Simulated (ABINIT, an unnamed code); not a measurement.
System: RbCaH3, space group Pm-3m.

The structure is cubic, space group Pm-3m (No. 221). Conventional cell: a = 4.397 Å, b = 4.397 Å, c = 4.397 Å, α = 90.00°, β = 90.00°, γ = 90.00°. Nearest to Rb lie 12 H at 3.11 Å. Ca has 6 H at 2.20 Å nearest. H has 2 Ca at 2.20 Å and 8 H at 3.11 Å and 4 Rb at 3.11 Å nearest. Farther neighbours are not listed.

```
Rb Ca H
1.0
     4.39724    0.00000    0.00000
     0.00000    4.39724    0.00000
     0.00000    0.00000    4.39724
Rb Ca H
1 1 3
Cartesian
  0.0000 0.0000 0.0000
  2.1986 2.1986 2.1986
  0.0000 2.1986 2.1986
  2.1986 0.0000 2.1986
  2.1986 2.1986 0.0000
```

Level of theory: DFT LDA, scalar-relativistic, plane waves, PseudoDojo norm-conserving pseudopotentials, in the unnamed code. Run with cutoff 843.553 eV, 4×4×4 k-mesh, fixed occupations.

Question: Predict the Born charge (rows field, columns displacement).

Neutrality makes the Born charges add up to zero. The most electronegative element, H, alone carries negative charge. Symmetry leaves 3 kinds of site among the 5 atoms, and equivalent atoms share their principal values. Mean Born charge (rows field, columns displacement): Rb1 1.09, Ca2 1.74, H3 -0.94 e.

Born charge (rows field, columns displacement) (e), principal values of the symmetric part by kind of site:

```
atom  atoms with these values    low  middle   high   mean
 Rb1                        1   1.09    1.09   1.09   1.09
 Ca2                        1   1.74    1.74   1.74   1.74
  H3                        3  -1.07   -0.88  -0.88  -0.94
```

In full for Ca2:

```
1.74 0.00 0.00
0.00 1.74 0.00
0.00 0.00 1.74
```

Measured cost: 95 s on 4 threads of Arm Neoverse V1, shared host (unnamed code, DFPT phonons and Raman tensors, LDA, RbCaH3, 5 atoms, k-mesh 4×4×4, cutoff 843.6 eV).

[Host names and launcher messages were left out of these logs when they were recorded.]

[Logs are printed without paths, hosts, clocks, repeated set-up lines and the standing remarks that a program may print on its own settings, such as how far it seeks lower states.]

[Hosts, paths, dates, database ids (printed as entryN), source tags and the programs' standing remarks are cut or masked in the printed files.]
